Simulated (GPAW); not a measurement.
Consider Cu2S (I4_1/amd).

```xyz
6
Lattice="-3.5031 3.5031 1.9028 3.5031 -3.5031 1.9028 3.5031 3.5031 -1.9028" Properties=species:S:1:pos:R:3 pbc="T T T"
Cu   -1.7516    3.5031    1.4271
Cu    0.0000    1.7516    0.4757
Cu    1.7516    3.5031    1.4271
Cu    0.0000    5.2547    0.4757
S     0.0000    0.0000    1.9028
S     3.5031    0.0000    0.9514
```

Absorber: atom 5, with 4 Cu at 2.26 Å (tetrahedral, site symmetry -4m2). Method: GPAW, LDA, excited-electron core hole (neutral cell), 18-atom cell with 7.0 Å between holes, 4×4×4 k points, dipole transitions, Gaussian full width 0.9 eV up to 4 eV, rising linearly to 3.5 eV at 25 eV.

**Question.** What does the S K edge look like?

Main maxima up to 24 eV above the zero (height): 2.0 eV (1.90), 5.3 eV (1.44) and 10.1 eV (0.94). A K edge sees empty p states on the absorber. The total-energy difference is 2474.46 eV. One term is added: -16.82 eV, since the hole is spin-paired here and a spin-polarised one costs that much less in the free atom (computed apart). The photon energy is then 2457.64 eV. The functional leaves an error in such absolute values: in the free atom LDA prices this hole 9.1 eV below PBE (computed apart), and PBE is itself good to a few eV.

The S K spectrum (energy from the lowest empty level; intensity scaled to a mean of 1 over the first 20 eV; polarised curves are means over the symmetry-equivalent atoms):

| E (eV) | isotropic | ε ⊥ c | ε ∥ c |
| --- | --- | --- | --- |
| -2.0 | 0.00 | 0.00 | 0.00 |
| -1.4 | 0.00 | 0.00 | 0.00 |
| -0.8 | 0.01 | 0.01 | 0.01 |
| -0.2 | 0.19 | 0.24 | 0.10 |
| 0.4 | 0.91 | 1.12 | 0.50 |
| 1.0 | 1.56 | 1.70 | 1.29 |
| 1.6 | 1.85 | 1.45 | 2.63 |
| 2.2 | 1.89 | 1.19 | 3.30 |
| 2.8 | 1.45 | 1.14 | 2.07 |
| 3.4 | 0.70 | 0.62 | 0.87 |
| 4.0 | 0.66 | 0.45 | 1.09 |
| 4.6 | 1.07 | 0.87 | 1.47 |
| 5.2 | 1.44 | 1.52 | 1.28 |
| 5.8 | 1.33 | 1.43 | 1.12 |
| 6.4 | 1.24 | 1.23 | 1.24 |
| 7.0 | 1.01 | 1.01 | 1.01 |
| 7.6 | 0.85 | 0.95 | 0.65 |
| 8.2 | 0.83 | 1.03 | 0.42 |
| 8.8 | 0.85 | 1.08 | 0.38 |
| 9.4 | 0.89 | 1.11 | 0.46 |
| 10.0 | 0.94 | 1.12 | 0.57 |
| 10.6 | 0.92 | 1.06 | 0.65 |
| 11.2 | 0.88 | 0.96 | 0.71 |
| 11.8 | 0.85 | 0.88 | 0.80 |
| 12.4 | 0.85 | 0.82 | 0.91 |
| 13.0 | 0.86 | 0.80 | 0.98 |
| 13.6 | 0.87 | 0.80 | 0.99 |
| 14.2 | 0.87 | 0.82 | 0.96 |
| 14.8 | 0.86 | 0.84 | 0.91 |
| 15.4 | 0.86 | 0.86 | 0.88 |
| 16.0 | 0.87 | 0.86 | 0.88 |
| 16.6 | 0.86 | 0.84 | 0.91 |
| 17.2 | 0.85 | 0.81 | 0.92 |
| 17.8 | 0.82 | 0.78 | 0.91 |
| 18.4 | 0.81 | 0.76 | 0.90 |
| 19.0 | 0.80 | 0.76 | 0.88 |
| 19.6 | 0.79 | 0.75 | 0.87 |
| 20.2 | 0.78 | 0.75 | 0.85 |
| 20.8 | 0.77 | 0.74 | 0.82 |
| 21.4 | 0.77 | 0.74 | 0.81 |
| 22.0 | 0.77 | 0.74 | 0.83 |
| 22.6 | 0.79 | 0.76 | 0.86 |
| 23.2 | 0.83 | 0.79 | 0.91 |
| 23.8 | 0.88 | 0.83 | 0.97 |
| 24.4 | 0.92 | 0.87 | 1.00 |
| 25.0 | 0.94 | 0.90 | 1.00 |
| 25.6 | 0.94 | 0.92 | 0.98 |
| 26.2 | 0.92 | 0.91 | 0.93 |
| 26.8 | 0.88 | 0.88 | 0.89 |
| 27.4 | 0.85 | 0.85 | 0.86 |
| 28.0 | 0.82 | 0.82 | 0.83 |
| 28.6 | 0.81 | 0.80 | 0.81 |
| 29.2 | 0.81 | 0.81 | 0.80 |
| 29.8 | 0.82 | 0.83 | 0.80 |
| 30.4 | 0.84 | 0.86 | 0.80 |
| 31.0 | 0.85 | 0.88 | 0.79 |

The unit cell's mesh shows no gap over 0.35 eV. That is right for a metallic compound; for a small-gap or correlated insulator it would be the fault of the functional or of the assumed magnetic order, and the hole would be screened too well. The mesh is coarse (0.28 Å⁻¹ between points), so small maxima may be mesh ripples. Lifetime broadening is put in by hand, and intensities beyond about 20 eV depend on it and on the partial waves. The structure is a computed Materials Project entry and may be a hypothetical form.

Run times and hardware (GPAW, LDA, Cu2S, cutoff 430 eV), all on 4 MPI ranks of Intel Xeon Platinum 8488C (Sapphire Rapids), shared host:

| run | atoms | k-mesh | spectrum's k-mesh | empty bands | core hole | wall time |
| --- | --- | --- | --- | --- | --- | --- |
| SCF | 6 | 7×7×7 | – | – | – | 20 s |
| core-level spectrum | 18 | 3×3×3 | 4×4×4 | 169 | XCH | 2.9 min |

[Banner, clock and machine lines of the logs are left out without a mark of their own.]

[Logs are printed without paths, hosts, clocks, repeated set-up lines and the standing remarks that a program may print on its own settings, such as how far it seeks lower states.]

[Hosts, paths, dates, database ids (printed as entryN), source tags and the programs' standing remarks are cut or masked in the printed files.]

[Lists of maxima count a maximum above −3 eV only where it reaches 4 % of the highest in the window and stands out from its surroundings by 2 % of it (1.5 % where it reaches 55 %); shoulders and weaker maxima are passed over, and of the rest the first, up to two pre-edge ones and the few strongest are named.]
